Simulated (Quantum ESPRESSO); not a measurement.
## Rb2Te: band edges, effective masses and transport

Wanted: the gap, valleys, effective masses and constant-relaxation-time transport of Rb2Te.

Main program and level: Quantum ESPRESSO 7.5; DFT LDA, scalar-relativistic, plane waves, GBRV ultrasoft pseudopotentials.

### 1. The starting structure

The structure is cubic, space group Fm-3m (No. 225). Conventional cell: a = 8.562 Å, b = 8.562 Å, c = 8.562 Å, α = 90.00°, β = 90.00°, γ = 90.00°. Nearest to Rb lie 4 Te at 3.71 Å. Nearest to Te lie 8 Rb at 3.71 Å. Farther neighbours and most contacts between anions are not listed.

### 2. A first look on a coarse mesh

A coarse mesh with broad smearing shows cheaply whether there is a gap and how far the cell is from rest. The later settings follow from it.

The input, probe.in:

```
 &control
    calculation='scf',
    prefix='x',
    outdir='./tmp',
    pseudo_dir='./pseudo',
    tprnfor=.true.,
    tstress=.true.,
    verbosity='high',
 /
 &system
    ibrav=0,
    nat=3,
    ntyp=2,
    ecutwfc=40.0,
    ecutrho=240.0,
    occupations='smearing',
    smearing='gaussian',
    degauss=0.01,
 /
 &electrons
    conv_thr=1.0d-07,
    mixing_beta=0.7,
    electron_maxstep=100,
 /
ATOMIC_SPECIES
 Rb     85.4678  Rb.upf
 Te    127.6000  Te.upf
CELL_PARAMETERS angstrom
     0.000000000    4.281104000    4.281104000
     4.281104000    0.000000000    4.281104000
     4.281104000    4.281104000    0.000000000
ATOMIC_POSITIONS crystal
 Rb     0.250000000   0.250000000   0.250000000
 Rb     0.750000000   0.750000000   0.750000000
 Te     0.000000000   0.000000000   0.000000000
K_POINTS automatic
 4 4 4 0 0 0
```

The run is started by

```console
$ OMP_NUM_THREADS=1 mpirun -n 4 pw.x -nk 4 -in probe.in > probe.out
```

Output:

```text
Program PWSCF v.7.5

     This program is part of the open-source Quantum ESPRESSO suite
     for quantum simulation of materials; please cite
         "P. Giannozzi et al., J. Phys.:Condens. Matter 21 395502 (2009);
         "P. Giannozzi et al., J. Phys.:Condens. Matter 29 465901 (2017);
         "P. Giannozzi et al., J. Chem. Phys. 152 154105 (2020);
     in publications or presentations arising from this work. More details at

     Message from routine setup:
     using ibrav=0 with symmetry is DISCOURAGED, use correct ibrav instead

     G-vector sticks info
     --------------------
     sticks:   dense  smooth     PW     G-vecs:    dense   smooth      PW
     Sum        2161    1429    421                66299    36085    5577

     Using Slab Decomposition

     bravais-lattice index     =            0
     lattice parameter (alat)  =      11.4411  a.u.
     unit-cell volume          =    1058.9951 (a.u.)^3
     number of atoms/cell      =            3
     number of atomic types    =            2
     number of electrons       =        24.00
     number of Kohn-Sham states=           16
     kinetic-energy cutoff     =      40.0000  Ry
     charge density cutoff     =     240.0000  Ry
     scf convergence threshold =      1.0E-07
     mixing beta               =       0.7000
     number of iterations used =            8  plain     mixing
     Exchange-correlation= SLA  PZ   NOGX NOGC
                           (   1   1   0   0   0   0   0)

     celldm(1)=  11.441149  celldm(2)=   0.000000  celldm(3)=   0.000000
     celldm(4)=   0.000000  celldm(5)=   0.000000  celldm(6)=   0.000000

     crystal axes: (cart. coord. in units of alat)
               a(1) = (   0.000000   0.707107   0.707107 )
               a(2) = (   0.707107   0.000000   0.707107 )
               a(3) = (   0.707107   0.707107   0.000000 )

     reciprocal axes: (cart. coord. in units 2 pi/alat)
               b(1) = ( -0.707107  0.707107  0.707107 )
               b(2) = (  0.707107 -0.707107  0.707107 )
               b(3) = (  0.707107  0.707107 -0.707107 )

     PseudoPot. # 1 for Rb read from file:
     ./pseudo/Rb.upf
     Pseudo is Ultrasoft + core correction, Zval =  9.0
     Using radial grid of  881 points,  6 beta functions with:
                l(1) =   0
                l(2) =   0
                l(3) =   1
                l(4) =   1
                l(5) =   2
                l(6) =   2
     Q(r) pseudized with  8 coefficients,  rinner =    1.900   1.900   1.900
                                                       1.900   1.900

     PseudoPot. # 2 for Te read from file:
     ./pseudo/Te.upf
     Pseudo is Ultrasoft + core correction, Zval =  6.0
     Using radial grid of  891 points,  5 beta functions with:
                l(1) =   0
                l(2) =   0
                l(3) =   1
                l(4) =   1
                l(5) =   2
     Q(r) pseudized with  6 coefficients,  rinner =    1.800   1.800   1.800
                                                       1.800   1.800

     atomic species   valence    mass     pseudopotential
     Rb                9.00    85.46780     Rb( 1.00)
     Te                6.00   127.60000     Te( 1.00)

     48 Sym. Ops., with inversion, found

                                    s                        frac. trans.

      isym =  1     identity

 cryst.   s( 1) = (     1          0          0      )
                  (     0          1          0      )
                  (     0          0          1      )

 cart.    s( 1) = (  1.0000000 -0.0000000  0.0000000 )
                  ( -0.0000000  1.0000000  0.0000000 )
                  ( -0.0000000  0.0000000  1.0000000 )

      isym =  2     180 deg rotation - cart. axis [0,0,1]

 cryst.   s( 2) = (     0          1         -1      )
                  (     1          0         -1      )
                  (     0          0         -1      )

 cart.    s( 2) = ( -1.0000000  0.0000000  0.0000000 )
                  (  0.0000000 -1.0000000  0.0000000 )
                  (  0.0000000 -0.0000000  1.0000000 )

      isym =  3     180 deg rotation - cart. axis [0,1,0]

 cryst.   s( 3) = (     0         -1          1      )
                  (     0         -1          0      )
                  (     1         -1          0      )

 cart.    s( 3) = ( -1.0000000 -0.0000000 -0.0000000 )
                  (  0.0000000  1.0000000 -0.0000000 )
                  (  0.0000000  0.0000000 -1.0000000 )

      isym =  4     180 deg rotation - cart. axis [1,0,0]

 cryst.   s( 4) = (    -1          0          0      )
                  (    -1          0          1      )
                  (    -1          1          0      )

 cart.    s( 4) = (  1.0000000  0.0000000 -0.0000000 )
                  ( -0.0000000 -1.0000000 -0.0000000 )
                  ( -0.0000000 -0.0000000 -1.0000000 )

      isym =  5     180 deg rotation - cart. axis [1,1,0]

 cryst.   s( 5) = (    -1          0          1      )
[...]
cart.    s( 5) = ( -0.0000000  1.0000000 -0.0000000 )
[...]
isym =  6     180 deg rotation - cart. axis [1,-1,0]

 cryst.   s( 6) = (     0         -1          0      )
[...]
cart.    s( 6) = (  0.0000000 -1.0000000 -0.0000000 )
[...]
isym =  7      90 deg rotation - cart. axis [0,0,-1]

 cryst.   s( 7) = (     0          1          0      )
[...]
cart.    s( 7) = (  0.0000000  1.0000000  0.0000000 )
[...]
isym =  8      90 deg rotation - cart. axis [0,0,1]

 cryst.   s( 8) = (     1          0         -1      )
[...]
cart.    s( 8) = ( -0.0000000 -1.0000000  0.0000000 )
[...]
isym =  9     180 deg rotation - cart. axis [1,0,1]

 cryst.   s( 9) = (    -1          1          0      )
[...]
cart.    s( 9) = (  0.0000000  0.0000000  1.0000000 )
[...]
isym = 10     180 deg rotation - cart. axis [-1,0,1]

 cryst.   s(10) = (     0          0         -1      )
[...]
cart.    s(10) = ( -0.0000000  0.0000000 -1.0000000 )
[...]
isym = 11      90 deg rotation - cart. axis [0,1,0]

 cryst.   s(11) = (     0          0          1      )
[...]
cart.    s(11) = ( -0.0000000 -0.0000000  1.0000000 )
[...]
isym = 12      90 deg rotation - cart. axis [0,-1,0]

 cryst.   s(12) = (     1         -1          0      )
[...]
cart.    s(12) = (  0.0000000 -0.0000000 -1.0000000 )
[...]
End of self-consistent calculation

          k = 0.0000 0.0000 0.0000 (  4573 PWs)   bands (ev):

   -24.4244 -24.3872  -8.6171  -8.6171  -8.6171  -8.4336  -8.4336  -8.4336
    -6.6819   1.7527   1.7527   1.7527   3.6044   6.1902   6.1902   8.1661

     occupation numbers
     1.0000   1.0000   1.0000   1.0000   1.0000   1.0000   1.0000   1.0000
     1.0000   1.0000   1.0000   1.0000   0.0000   0.0000   0.0000   0.0000

          k = 0.1768 0.1768-0.1768 (  4537 PWs)   bands (ev):

   -24.4188 -24.3925  -8.6143  -8.5934  -8.5934  -8.5102  -8.4634  -8.4634
    -6.5776   1.4572   1.8149   1.8149   4.5714   6.2908   6.2909   7.0877

     occupation numbers
     1.0000   1.0000   1.0000   1.0000   1.0000   1.0000   1.0000   1.0000
     1.0000   1.0000   1.0000   1.0000   0.0000   0.0000   0.0000   0.0000

          k =-0.3536-0.3536 0.3536 (  4512 PWs)   bands (ev):

   -24.4055 -24.4055  -8.6442  -8.5444  -8.5365  -8.5365  -8.5265  -8.5265
    -6.4848   1.3365   1.8785   1.8785   5.4880   5.9040   6.4919   6.4921

     occupation numbers
     1.0000   1.0000   1.0000   1.0000   1.0000   1.0000   1.0000   1.0000
     1.0000   1.0000   1.0000   1.0000   0.0000   0.0000   0.0000   0.0000

          k = 0.3536 0.0000 0.0000 (  4552 PWs)   bands (ev):

   -24.4180 -24.3932  -8.6411  -8.6411  -8.6340  -8.5010  -8.4188  -8.4188
    -6.5506   1.3412   1.8575   1.8575   4.8713   5.7870   6.5709   6.7470

     occupation numbers
     1.0000   1.0000   1.0000   1.0000   1.0000   1.0000   1.0000   1.0000
     1.0000   1.0000   1.0000   1.0000   0.0000   0.0000   0.0000   0.0000

          k =-0.1768-0.5303 0.5303 (  4514 PWs)   bands (ev):

[...]
occupation numbers
[...]
k = 0.0000-0.3536 0.3536 (  4514 PWs)   bands (ev):

[...]
occupation numbers
[...]
k =-0.7071 0.0000 0.0000 (  4488 PWs)   bands (ev):

   -24.4115 -24.3991  -8.8090  -8.6646  -8.6646  -8.4042  -8.4042  -8.3803
    -6.4436   1.1585   1.9568   1.9568   4.7912   5.7049   7.1722   7.3648

     occupation numbers
     1.0000   1.0000   1.0000   1.0000   1.0000   1.0000   1.0000   1.0000
     1.0000   1.0000   1.0000   1.0000   0.0000   0.0000   0.0000   0.0000

          k =-0.7071 0.3536 0.0000 (  4540 PWs)   bands (ev):

   -24.4053 -24.4053  -8.7921  -8.6833  -8.5374  -8.5374  -8.3935  -8.3911
    -6.4414   1.5349   1.5349   1.9468   4.9611   6.3249   6.3249   7.2071

     occupation numbers
     1.0000   1.0000   1.0000   1.0000   1.0000   1.0000   1.0000   1.0000
     1.0000   1.0000   1.0000   1.0000   0.0000   0.0000   0.0000   0.0000

     the Fermi energy is     2.9057 ev

!    total energy              =    -133.28681185 Ry
     estimated scf accuracy    <          9.5E-09 Ry
     smearing contrib. (-TS)   =      -0.00000000 Ry
     internal energy E=F+TS    =    -133.28681185 Ry

     The total energy is F=E-TS. E is the sum of the following terms:
     one-electron contribution =     -41.33430285 Ry
     hartree contribution      =      26.26192700 Ry
     xc contribution           =     -40.49256602 Ry
     ewald contribution        =     -77.72186998 Ry

     convergence has been achieved in   7 iterations

     negative rho (up, down):  1.272E-01 0.000E+00

     Forces acting on atoms (cartesian axes, Ry/au):

     atom    1 type  1   force =    -0.00000000    0.00000000    0.00000000
     atom    2 type  1   force =     0.00000000    0.00000000   -0.00000000
     atom    3 type  2   force =     0.00000000   -0.00000000   -0.00000000
     The non-local contrib.  to forces
     atom    1 type  1   force =    -0.00000000    0.00000000    0.00000000
     atom    2 type  1   force =    -0.00000000    0.00000000   -0.00000000
     atom    3 type  2   force =     0.00000000    0.00000000    0.00000000
     The ionic contribution  to forces
     atom    1 type  1   force =    -0.00000000    0.00000000   -0.00000000
     atom    2 type  1   force =     0.00000000   -0.00000000   -0.00000000
     atom    3 type  2   force =    -0.00000000   -0.00000000   -0.00000000
     The local contribution  to forces
     atom    1 type  1   force =     0.00000000    0.00000000    0.00000000
     atom    2 type  1   force =     0.00000000    0.00000000    0.00000000
     atom    3 type  2   force =    -0.00000000   -0.00000000    0.00000000
     The core correction contribution to forces
     atom    1 type  1   force =     0.00000000   -0.00000000    0.00000000
     atom    2 type  1   force =    -0.00000000   -0.00000000   -0.00000000
     atom    3 type  2   force =    -0.00000000   -0.00000000    0.00000000
     The Hubbard contrib.    to forces
     atom    1 type  1   force =     0.00000000    0.00000000    0.00000000
     atom    2 type  1   force =     0.00000000    0.00000000    0.00000000
     atom    3 type  2   force =     0.00000000    0.00000000    0.00000000
     The SCF correction term to forces
     atom    1 type  1   force =     0.00000000   -0.00000000    0.00000000
     atom    2 type  1   force =    -0.00000000    0.00000000    0.00000000
     atom    3 type  2   force =    -0.00000000   -0.00000000   -0.00000000

     Total force =     0.000000     Total SCF correction =     0.000000

     Computing stress (Cartesian axis) and pressure

     negative rho (up, down):  1.272E-01 0.000E+00
          total   stress  (Ry/bohr**3)                   (kbar)     P=      -12.70
  -0.00008635  -0.00000000  -0.00000000          -12.70       -0.00       -0.00
  -0.00000000  -0.00008635  -0.00000000           -0.00      -12.70       -0.00
  -0.00000000  -0.00000000  -0.00008635           -0.00       -0.00      -12.70

     kinetic stress (kbar)   3534.72      0.00      0.00
                                0.00   3534.72      0.00
                                0.00      0.00   3534.72

     local   stress (kbar)  -1306.54      0.00      0.00
                                0.00  -1306.54      0.00
                                0.00      0.00  -1306.54

     nonloc. stress (kbar)   1333.71     -0.00     -0.00
                               -0.00   1333.71     -0.00
                                0.00     -0.00   1333.71

     hartree stress (kbar)   1216.02     -0.00      0.00
                               -0.00   1216.02      0.00
                                0.00      0.00   1216.02

     exc-cor stress (kbar)   1996.91      0.00      0.00
                                0.00   1996.91      0.00
                                0.00      0.00   1996.91

     corecor stress (kbar)  -3188.72     -0.00      0.00
                               -0.00  -3188.72     -0.00
                                0.00     -0.00  -3188.72

     ewald   stress (kbar)  -3598.78      0.00      0.00
                                0.00  -3598.78      0.00
                                0.00      0.00  -3598.78

     hubbard stress (kbar)      0.00      0.00      0.00
                                0.00      0.00      0.00
                                0.00      0.00      0.00

     DFT-D   stress (kbar)      0.00      0.00      0.00
[...]
XDM     stress (kbar)      0.00      0.00      0.00
[...]
dft-nl  stress (kbar)      0.00      0.00      0.00
                                0.00      0.00      0.00
                                0.00      0.00      0.00

     TS-vdW  stress (kbar)      0.00      0.00      0.00
                                0.00      0.00      0.00
                                0.00      0.00      0.00

     MDB     stress (kbar)      0.00      0.00      0.00
                                0.00      0.00      0.00
                                0.00      0.00      0.00

     3D-RISM stress (kbar)      0.00      0.00      0.00
                                0.00      0.00      0.00
                                0.00      0.00      0.00

     Writing all to output data dir ./tmp/x.save/ :
     XML data file, charge density, pseudopotentials, collected wavefunctions

   JOB DONE.
```

Elapsed: 4.3 s, on 4 MPI ranks of Arm Neoverse V2, shared host; peak memory 0.15 GiB.

Numbers from this step:

| Item | Value |
| --- | --- |
| free energy | -1813.4595 eV |
| energy per atom | -604.4865 eV |
| volume per atom | 52.31 Å³ |
| pressure | -1.27 GPa |
| gap on the ground-state mesh | 1.648 eV |

The cell starts stretched (-1.3 GPa), and the mesh shows a gap of 1.65 eV.

(Continued in part 2 of 5.)

[Launcher and loader lines and one remark on files are left out of these logs.]

[Logs are printed without paths, hosts, clocks, repeated set-up lines and the standing remarks that a program may print on its own settings, such as how far it seeks lower states.]

[Hosts, paths, dates, database ids (printed as entryN), source tags and the programs' standing remarks are cut or masked in the printed files.]
